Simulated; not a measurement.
**CaVBr2O (model structure) sheet: optical absorption**

Wanted: the polarisability per area and the absorbance of a CaVBr2O (model structure) sheet. The cell was made here by substitution or stacking, whether or not such a phase is known.

Program: an electronic-structure code. Level of theory: DFT, PBE, plane-wave PAW, default files, scalar-relativistic, independent-particle optical response without local fields. Results are calculated unless marked as measured.

## Step 1: Set-up

The cell holds 5 atoms: 2 Br, 1 V, 1 Ca and 1 O. Cell: a = 4.573 Å, b = 4.188 Å, c = 31.494 Å, α = 90.0°, β = 90.0°, γ = 90.0°. All Mg replaced by Ca in a single layer of MgVBr2O. Vacuum lies along c. The height across the vacuum is the one that the program set for its solve, not the one typed.

## Step 2: Relaxation

The structure was built or cut out here, so it is relaxed before any spectrum is computed.

This step: DFT, PBE, plane-wave PAW, default files, scalar-relativistic, relaxation.

File input.yaml:

```yaml
crystal:
  lattice:
    - [4.57256273, 0.0, 0.0]
    - [0.00030867, 4.1878655, 0.0]
    - [0.0, 0.0, 19.65531238]
  atoms:
    - { symbol: Br, position: [0.0, 0.0, 0.40213292] }
    - { symbol: Br, position: [2.213e-05, 0.00023353, 0.59786708] }
    - { symbol: V, position: [1.107e-05, 0.50011676, 0.5], spin: 2.0 }
    - { symbol: Ca, position: [0.50001107, 0.00011676, 0.5] }
    - { symbol: O, position: [0.50001107, 0.50011676, 0.5] }
  periodic: [true, true, false]
magnetization:
  spin_polarized: true
kpoints:
  mp_grid: { grid: [6, 7, 1] }
scf:
  occupations: { method: fermi_dirac, width: 0.05 }
hamiltonian:
  xc: pbe
  pseudopotentials: { kind: paw }
output:
  forces: true
  stress: true
relax:
  f_tol: 0.02
  max_steps: 50
  cell: {}
```

Command:

```sh
dft run input.yaml --threads 4 --pin off --max-ram 8192MiB --backend cpu --events-out ev --progress --plain --runs-dir out
```

Numbers of over 12 decimals in the logs are rounded to 6 here.

Output:

```text
Warning: crystal.periodic: the lattice vector that does not repeat stood 0.000° off the slab's normal, 19.655 Å along it as the deck builds it. The run solves the slab on a vector along the normal, 31.494 Å long, with every atom where it was (on the deck's vector they left 15.81 Å outside them, and the widest stretch free of ions among them is 1.92 Å). A fractional position that the run reports is one of the run's ce [...]
crystal.periodic: the lattice vector that does not repeat stood 0.000° off the slab's normal, 19.655 Å along it as the deck builds it. The run solves the slab on a vector along the normal, 31.494 Å long, with every atom where it was (on the deck's vector they left 15.81 Å outside them, and the widest stretch free of ions among them is 1.92 Å). A fractional position that the run reports is one of the run's cell, which [...]
Engine: dft, aarch64-unknown-linux-gnu
Pseudopotentials: kind: paw
Pseudopotential: Br, paw, valence charge 7, recommended cutoff 420 eV (normal), Br.paw
Pseudopotential: V, paw, valence charge 13, recommended cutoff 420 eV (normal), V.paw
Pseudopotential: Ca, paw, valence charge 10, recommended cutoff 420 eV (normal), Ca.paw
Pseudopotential: O, paw, valence charge 6, recommended cutoff 420 eV (normal), O.paw
Functional definition: PBE
  parameter kappa = 0.804
  parameter beta = 0.066725
  exchange = pbe_x(kappa = kappa, mu = beta*pi^2/3)
  correlation = pbe_c(beta = beta)
Crystal: 5 atoms, lattice volume = 603.096 Å³
Basis set: ecut = 420 eV, 11743 PW (Γ), exchange–correlation on 64×60×432 points (8 copies of the dense FFT grid, shifted against one another)
Bands: 28, of which v1, the nominal top of the filled ones, is band 22 counted from 1 (21 counted from 0)
Symmetry: 2 space group operations
Space group: P-1 (ITA 2), of the structure as read, at distance tolerance 8.4e-5 Å
Magnetic group: BNS 2.4 (UNI 4), of the structure as read, at distance tolerance 8.4e-5 Å
k-points: 22 of 42
Non-local potential: Br, projectors of the file, l = 0: 2, l = 1: 2, l = 2: 2
Non-local potential: V, projectors of the file, l = 0: 3, l = 1: 2, l = 2: 3, l = 3: 1
Non-local potential: Ca, projectors of the file, l = 0: 3, l = 1: 2, l = 2: 2
Non-local potential: O, projectors of the file, l = 0: 2, l = 1: 2, l = 2: 1
PAW form: soft (Blöchl's): semilocal exchange-correlation on the pseudo side does not see the compensation charge
PAW one-centre angular grid: Br, 110 points (default); XC on 64 Gauss nodes
PAW one-centre angular grid: V, 590 points (default); XC on 64 Gauss nodes
PAW one-centre angular grid: Ca, 110 points (default); XC on 64 Gauss nodes
PAW one-centre angular grid: O, 110 points (default); XC on 64 Gauss nodes
Initial density: superposition of atomic densities (neutral atoms: chi_scale 0, normalization atom)
Starting moments: Σ|m| = 2 μB on 1 of 5 sites
Initial wavefunctions: pseudopotential atomic-orbital guess
Functional: x = pbe(κ = 0.804, μ = 0.219515), c = pbe(β = 0.066725)
SCF iter   1: F=—  HF=-10870.753649 eV  |F-HF|=—  |Δ(HF+E_count)|=         —  Δρ=2.20e-2 (↑2.20e-2 ↓1.96e-2)  dr2=1.28e1  dr2_m=3.22e-1  M=2.615 μB ∫|m|=2.656 μB  β_m=0.30  ethr=3.10e-3  ⟨swp⟩=21.5  Hψ=11191  notcnv=0
Mixer restart at iter 1: flushing history
preconditioner: auto → LDOS  [metal: Δε(μ)=0.048 eV  Ē_g=6.513 eV  σ=0.050 eV  W_gap=0.23  n_scr=56 (ndim 8)  ℏωp=6.9 eV  f_vac=0.767  D(μ)=2.26/eV (n_scr^D=8)]
spin=Collinear: LDOS preconditioning applied to the charge; magnetization (m = ρ↑ − ρ↓) channel mixes plain (no charge-response kernel on spin).
SCF iter   2: F=—  HF=-10868.212302 eV  |F-HF|=—  |Δ(HF+E_count)|=    2.54e0  Δρ=1.20e-2 (↑1.20e-2 ↓1.03e-2)  dr2=2.96e0  dr2_m=2.58e-1  M=2.789 μB ∫|m|=2.834 μB  β_m=0.43  ethr=3.10e-3  ⟨swp⟩=3.9  Hψ=3032  notcnv=0  defer=9
SCF iter   3: F=—  HF=-10867.780686 eV  |F-HF|=—  |Δ(HF+E_count)|=   4.32e-1  Δρ=5.76e-3 (↑5.76e-3 ↓5.38e-3)  dr2=1.67e-1  dr2_m=1.14e-1  M=2.982 μB ∫|m|=3.061 μB  β_m=0.60  ethr=3.10e-3  ⟨swp⟩=4.2  Hψ=2831  notcnv=0  defer=2
SCF iter   4: F=—  HF=-10867.945862 eV  |F-HF|=—  |Δ(HF+E_count)|=         —  Δρ=2.08e-3 (↑1.93e-3 ↓2.08e-3)  dr2=7.33e-2  dr2_m=1.05e-2  M=3.000 μB ∫|m|=3.151 μB  β_m=0.60  ethr=3.88e-4  ⟨swp⟩=5.4  Hψ=3505  notcnv=0  defer=11
SCF iter   5: F=—  HF=-10867.937200 eV  |F-HF|=—  |Δ(HF+E_count)|=   8.66e-3  Δρ=6.53e-4 (↑6.53e-4 ↓4.73e-4)  dr2=9.46e-3  dr2_m=2.03e-4  M=3.000 μB ∫|m|=3.168 μB  β_m=0.54  ethr=1.70e-4  ⟨swp⟩=4.3  Hψ=2633  notcnv=0  defer=12
SCF iter   6: F=—  HF=-10867.935895 eV  |F-HF|=—  |Δ(HF+E_count)|=   1.31e-3  Δρ=2.55e-4 (↑2.55e-4 ↓2.12e-4)  dr2=1.72e-4  dr2_m=1.96e-4  M=3.000 μB ∫|m|=3.171 μB  β_m=0.67  ethr=2.20e-5  ⟨swp⟩=2.7  Hψ=2545  notcnv=0  defer=11
SCF iter   7: F=—  HF=-10867.936447 eV  |F-HF|=—  |Δ(HF+E_count)|=   5.52e-4  Δρ=6.57e-5 (↑4.80e-5 ↓6.57e-5)  dr2=2.49e-5  dr2_m=9.73e-6  M=3.000 μB ∫|m|=3.175 μB  β_m=0.65  ethr=4.00e-7  ⟨swp⟩=3.0  Hψ=2715  notcnv=0  defer=11
SCF iter   8: F=—  HF=-10867.936321 eV  |F-HF|=—  |Δ(HF+E_count)|=   1.25e-4  Δρ=1.86e-5 (↑1.86e-5 ↓1.67e-5)  dr2=8.54e-7  dr2_m=1.28e-6  M=3.000 μB ∫|m|=3.177 μB  β_m=0.74  ethr=5.79e-8  ⟨swp⟩=2.9  Hψ=2642  notcnv=0  defer=11
SCF iter   9: F=—  HF=-10867.936325 eV  |F-HF|=—  |Δ(HF+E_count)|=   3.13e-6  Δρ=4.74e-6 (↑4.34e-6 ↓4.74e-6)  dr2=1.20e-7  dr2_m=8.00e-8  M=3.000 μB ∫|m|=3.178 μB  β_m=0.76  ethr=1.99e-9  ⟨swp⟩=3.3  Hψ=2759  notcnv=0  defer=11
SCF iter  10: F=-10867.936325 eV  HF=-10867.936325 eV  |F-HF|=6.93e-8  |Δ(HF+E_count)|=   4.17e-7  Δρ=1.55e-6 (↑1.55e-6 ↓9.45e-7)  dr2=5.76e-9  dr2_m=7.55e-9  M=3.000 μB ∫|m|=3.178 μB  ethr=2.33e-10  ⟨swp⟩=3.7  Hψ=6023  notcnv=0
SCF 1 converged in 10 iterations: F = -10867.936325 eV  dr2 = 5.76e-9
  greatest PAW one-centre occupation: 0.999 electrons in one spin orbital (limit 2), on the V atom at site 2 (counted from 0), in its partial waves of l = 0
relax step   1: F+E_penalty+E_count = -10867.93632509 eV  Δ(F+E_penalty+E_count) = +0.000e0 eV  max|allowed force component| = 7.062e-1 eV/Å  Δτ_max = 0.0000 Å  P = +0.737 N/m  Ω = 603.096 Å³  fix = [c, alpha, beta]  reactions: c +0.000 N/m; alpha +0.000, beta +0.000 N/m/rad  (10 SCF iters, dr2 threshold 1.00e-7 eV, accepted)
Crystal: 5 atoms, lattice volume = 612.595 Å³
Basis set: ecut = 420 eV, 12033 PW (Γ), exchange–correlation on 64×60×432 points (8 copies of the dense FFT grid, shifted against one another)
Initial density: handed on by an earlier stage of this run
Starting moments: Σ|m| = 2 μB on 1 of 5 sites; this step starts from the density that it was given
[...]
relax step  23: F+E_penalty+E_count = -10868.61885625 eV  Δ(F+E_penalty+E_count) = -4.571e-2 eV  max|allowed force component| = 1.382e-3 eV/Å  Δτ_max = 0.0000 Å  P = +0.408 N/m  Ω = 600.065 Å³  fix = [c, alpha, beta]  reactions: c -0.000 N/m; alpha -0.000, beta -0.000 N/m/rad  stress off target by 8.00e-1 N/m on what of the cell is left free  SCF on the basis re-selected at this cell (its energy is not comparable with the rows above)  (11 SCF iters)
relax step  24: F+E_penalty+E_count = -10868.62671138 eV  Δ(F+E_penalty+E_count) = -7.855e-3 eV  max|allowed force component| = 4.658e-3 eV/Å  Δτ_max = 0.0139 Å  P = +0.143 N/m  Ω = 606.901 Å³  energy of the carried Pulay correction = -9.659e-4 eV  fix = [c, alpha, beta]  reactions: c +0.000 N/m; alpha -0.000, beta +0.000 N/m/rad  (7 SCF iters, dr2 threshold 5.00e-7 eV, accepted)
relax step  25: F+E_penalty+E_count = -10868.62802632 eV  Δ(F+E_penalty+E_count) = -1.315e-3 eV  max|allowed force component| = 1.681e-3 eV/Å  Δτ_max = 0.0064 Å  P = +0.024 N/m  Ω = 611.112 Å³  energy of the carried Pulay correction = -1.551e-3 eV  fix = [c, alpha, beta]  reactions: c -0.000 N/m; alpha -0.000, beta -0.000 N/m/rad  (6 SCF iters, dr2 threshold 1.36e-7 eV, accepted)
relax step  26: F+E_penalty+E_count = -10868.63000498 eV  Δ(F+E_penalty+E_count) = -1.979e-3 eV  max|allowed force component| = 1.502e-3 eV/Å  Δτ_max = 0.0000 Å  P = +0.043 N/m  Ω = 611.112 Å³  fix = [c, alpha, beta]  reactions: c -0.000 N/m; alpha -0.000, beta -0.000 N/m/rad  stress off target by 6.67e-2 N/m on what of the cell is left free  SCF on the basis re-selected at this cell (its energy is not comparable with the rows above)  (9 SCF iters)
relax step  27: F+E_penalty+E_count = -10868.62995966 eV  Δ(F+E_penalty+E_count) = +4.533e-5 eV  max|allowed force component| = 1.570e-4 eV/Å  Δτ_max = 0.0017 Å  P = +0.008 N/m  Ω = 612.013 Å³  energy of the carried Pulay correction = -1.253e-4 eV  fix = [c, alpha, beta]  reactions: c +0.000 N/m; alpha -0.000, beta -0.000 N/m/rad  (7 SCF iters, dr2 threshold 5.81e-9 eV, accepted)
iter 1 solved again at ethr=1.02e-6 eV; its pass at ethr=3.10e-3 eV (dr2=4.38e-4 eV) is discarded
SCF iter   1: F=—  HF=-10868.629714 eV  |F-HF|=—  |Δ(HF+E_count)|=         —  Δρ=4.60e-6 (↑4.60e-6 ↓3.88e-6)  dr2=3.16e-8  dr2_m=4.76e-9  M=3.000 μB ∫|m|=3.280 μB  β_m=0.65  ethr=1.02e-6  ⟨swp⟩=5.0  Hψ=16465  notcnv=0
eigensolver tolerance schedule: the retry pair's looser diagonalisation over-reported the residual by 13872.70 of it (diagonalisation noise at an unbounded share of the residual, at the tolerance the schedule requests for it); recorded, not acted on — ethr = c·dr2/N_el stays at c = 1.0e-1
preconditioner: auto → Resta (q_TF=auto, 1.753 Å⁻¹)  ε∞=1.8  [insulator: Δε(μ)=0.288 eV  Ē_g=8.157 eV  σ=0.050 eV  W_gap=0.87  n_scr=56 (ndim 8)  ℏωp=7.5 eV  f_vac=0.779  D(μ)=0.32/eV (n_scr^D=2)  ε∞_Penn≈1.8  vacuum switching on, ρ_ref=4.8e-3 e/Å³]
spin=Collinear: Resta preconditioning applied to the charge; magnetization (m = ρ↑ − ρ↓) channel mixes plain (no charge-response kernel on spin).
SCF iter   2: F=—  HF=-10868.630024 eV  |F-HF|=—  |Δ(HF+E_count)|=   3.10e-4  Δρ=1.82e-6 (↑1.82e-6 ↓1.60e-6)  dr2=1.88e-8  dr2_m=6.35e-10  M=3.000 μB ∫|m|=3.280 μB  β_m=0.40  ethr=7.34e-11  ⟨swp⟩=6.5  Hψ=5172  notcnv=0
SCF iter   3: F=—  HF=-10868.630027 eV  |F-HF|=—  |Δ(HF+E_count)|=   2.23e-6  Δρ=1.58e-6 (↑1.58e-6 ↓1.35e-6)  dr2=4.85e-9  dr2_m=4.98e-10  M=3.000 μB ∫|m|=3.280 μB  β_m=0.70  ethr=4.38e-11  ⟨swp⟩=2.5  Hψ=2065  notcnv=0
SCF iter   4: F=—  HF=-10868.630065 eV  |F-HF|=—  |Δ(HF+E_count)|=   3.88e-5  Δρ=5.27e-7 (↑5.27e-7 ↓5.24e-7)  dr2=4.41e-9  dr2_m=1.68e-11  M=3.000 μB ∫|m|=3.280 μB  β_m=0.55  ethr=1.13e-11  ⟨swp⟩=3.5  Hψ=2736  notcnv=0
SCF iter   5: F=—  HF=-10868.630067 eV  |F-HF|=—  |Δ(HF+E_count)|=   1.64e-6  Δρ=2.13e-7 (↑2.13e-7 ↓2.07e-7)  dr2=5.86e-10  dr2_m=5.11e-12  M=3.000 μB ∫|m|=3.280 μB  β_m=0.75  ethr=1.03e-11  ⟨swp⟩=2.7  Hψ=2073  notcnv=0
SCF iter   6: F=—  HF=-10868.630067 eV  |F-HF|=—  |Δ(HF+E_count)|=   3.65e-7  Δρ=3.09e-8 (↑3.09e-8 ↓2.59e-8)  dr2=2.20e-11  dr2_m=6.43e-13  M=3.000 μB ∫|m|=3.280 μB  β_m=0.73  ethr=1.36e-12  ⟨swp⟩=3.5  Hψ=2736  notcnv=0
SCF iter   7: F=-10868.630067 eV  HF=-10868.630067 eV  |F-HF|=7.24e-10  |Δ(HF+E_count)|=  3.80e-10  Δρ=1.63e-8 (↑1.51e-8 ↓1.63e-8)  dr2=5.13e-12  dr2_m=2.11e-13  M=3.000 μB ∫|m|=3.280 μB  ethr=1.00e-12  ⟨swp⟩=8.0  Hψ=7323  notcnv=0
SCF 28 converged in 7 iterations: F = -10868.630067 eV  dr2 = 5.13e-12
relax step  28: F+E_penalty+E_count = -10868.63006734 eV  Δ(F+E_penalty+E_count) = -1.077e-4 eV  max|allowed force component| = 1.593e-4 eV/Å  Δτ_max = 0.0000 Å  P = +0.009 N/m  Ω = 612.013 Å³  fix = [c, alpha, beta]  reactions: c +0.000 N/m; alpha -0.000, beta -0.000 N/m/rad  stress off target by 1.71e-2 N/m on what of the cell is left free  SCF on the basis re-selected at this cell (its energy is not comparable with the rows above)  (7 SCF iters)
basis re-selected at this cell: Δ(F+E_penalty+E_count) = -1.077e-4 eV, ΔP = +0.000 N/m vs the last step (what re-selecting the basis moved, of the pressure what is left beyond the Pulay correction that the steps carried, after the strain that the cell walked since its last selection, with what the two solves' SCF thresholds leave and, on support functions, any second-order correction that the steps lacked; it is no m [...]
SCF converged after 7 iterations
Magnetization: 3.0000 μB (23.0000 up, 20.0000 down)
Absolute magnetization: 3.2778 μB (∫|ρ↑−ρ↓|, with the PAW one-centre terms)
Spin contamination: 0.0285 ħ² per cell (⟨S²⟩ above its minimum at these occupations)
Per-site moments (μB) at R_I (Å): [(0.011431, 1.087690), (0.011431, 1.087690), (1.878431, 0.803539), (0.044972, 1.028746), (-0.098370, 0.803539)]
Free energy (F): -10868.630067 eV
Harris-Foulkes:  -10868.630067 eV  (|F-HF|=7.24e-10)
Internal energy: -10868.626445 eV  (E = F + TS)
E sigma→0 (E₀):  -10868.628256 eV
Entropy (-TS):   -0.003623 eV (-0.725 meV/atom)
Fermi energy:    -4.287839 eV
--- Per-component energies (eV) ---
  E_band       = -941.233112
  E_kinetic    = 1054.875845
  E_local      = -58995.865341  (includes V_loc(G=0)·N_el)
  E_nonlocal   = 211.372668
  E_hartree    = 28875.029248
  E_xc         = -869.471269
  E_vxc        = -636.383338  (∫ρ·V_xc dr)
  E_paw        = -6625.355866  (= ΣΔE_a)
  E_vpaw       = -325.294160  (= ΣTr[D̂ρ^β])
  E_aug_tail   = 0.002711  (compensation charges beyond the density's cutoff)
  E_ewald      = 25480.785559
  E_smearing   = -0.003623  (= −TS)
  E_closure    = -0.000000  (closes the sum)
  Σ components = -10868.630067   (vs F -10868.630067, Δ=0.00e0)
--- Forces (eV/Å), atoms counted from 1 ---
  atom   1  Br     0.00000019     0.00015929     0.00003746
  atom   2  Br    -0.00000019    -0.00015929    -0.00003746
  atom   3  V      0.00000000     0.00000000     0.00000000
  atom   4  Ca     0.00000000     0.00000000     0.00000000
  atom   5  O      0.00000000     0.00000000     0.00000000
  max |Σ_I F_I| component: 0.00e0 eV/Å
--- 2D stress c σ (N/m, compression-positive) ---
        0.000006       0.000003       0.000000
        0.000003       0.017059       0.000000
        0.000000       0.000000       0.000000
  P = ½ c Tr σ = 0.0085 N/m
--- Relaxed structure (25 steps of the walk, 25 accepted, 3 SCFs on fresh bases) ---
  F+E_penalty+E_count = -10868.63006734 eV   max|allowed force component| = 1.593e-4 eV/Å   (the final SCF, on the basis selected at the relaxed cell)
  cell:  # Å, volume = 612.0132 Å³
    - [3.895946, -0.000119987, 0]
    - [0.000153103, 4.987857, 0]
    - [0, 0, 31.494432]
  atoms:
    - { symbol: Br, position: [1.1053017770048573e-5, 0.147160, 0.249715] }
    - { symbol: Br, position: [1.1082982229997353e-5, -0.146927, 0.374374] }
    - { symbol: V, position: [1.1068000000022954e-5, 0.500117, 0.312044] }
    - { symbol: Ca, position: [0.500011068, 0.000116762, 0.312044] }
    - { symbol: O, position: [0.500011, 0.500116762, 0.312044] }
```

The job ended after 5 min (4 threads of Arm Neoverse V2, shared host; peak memory 1.3 GiB; 19 min of CPU time).

With the open boundary the program solves in a cell lengthened to 31.5 Å along the normal; volumes below are of that cell.

The steps of the relaxation (22 of 28):

```tsv
step	energy less that of the first step (eV)	largest force component (eV/Å)	volume (Å³)
1	0.0000	0.7062	603.10
2	-0.1608	0.4414	612.60
4	-0.2307	0.0242	607.77
5	-0.2457	0.0050	603.44
6	-0.2521	0.0178	598.66
7	-0.2525	0.0092	600.10
9	-0.2577	0.0146	597.52
10	-0.2588	0.0617	594.34
11	-0.2594	0.0113	595.16
13	-0.2595	0.0048	595.01
14	-0.2596	0.0115	595.00
15	-0.2600	0.0279	594.96
16	-0.2730	0.1499	593.99
18	-0.5232	0.2856	588.72
19	-0.6185	0.0665	588.99
20	-0.6361	0.0336	600.24
22	-0.6368	0.0018	600.06
23*	-0.6825	0.0014	600.06
24	-0.6904	0.0047	606.90
25	-0.6917	0.0017	611.11
27	-0.6936	0.0002	612.01
28*	-0.6937	0.0002	612.01
```

Relaxation steps marked * repeat the geometry before them on a plane-wave basis chosen anew for their cell, so energy and pressure can jump there. Other such steps can lie between the rows shown.

Forces are held to the 2 operations that the run works with; a distortion that breaks them can't arise in this run.

```tsv
cell as run	before	after	change
a (Å)	4.573	3.896	-14.8 %
b (Å)	4.188	4.988	+19.1 %
```

The atoms that moved most (Å, along periodic axes as changes of fractional coordinates times the final cell, across vacuum about the mean position):

```tsv
atom	dx	dy	dz	length
Br2	0.000	-0.734	0.039	0.735
Br1	0.000	0.734	-0.039	0.735
```

The relaxed structure:

```xyz
5
Lattice="3.8959 -0.0001 0.0000 0.0002 4.9879 0.0000 0.0000 0.0000 31.4944" Properties=species:S:1:pos:R:3
Br    0.0001    0.7340    7.8646
Br    0.0000   -0.7329   11.7907
V     0.0001    2.4945    9.8277
Ca    1.9480    0.0005    9.8277
O     1.9481    2.4945    9.8277
```

The relaxation ends with a largest force component of 1.6e-4 eV/Å.

(Continued in part 2 of 2.)

[Logs are printed without paths, hosts, clocks, repeated set-up lines and the standing remarks that a program may print on its own settings, such as how far it seeks lower states.]

[Hosts, paths, dates, database ids (printed as entryN), source tags and the programs' standing remarks are cut or masked in the printed files.]
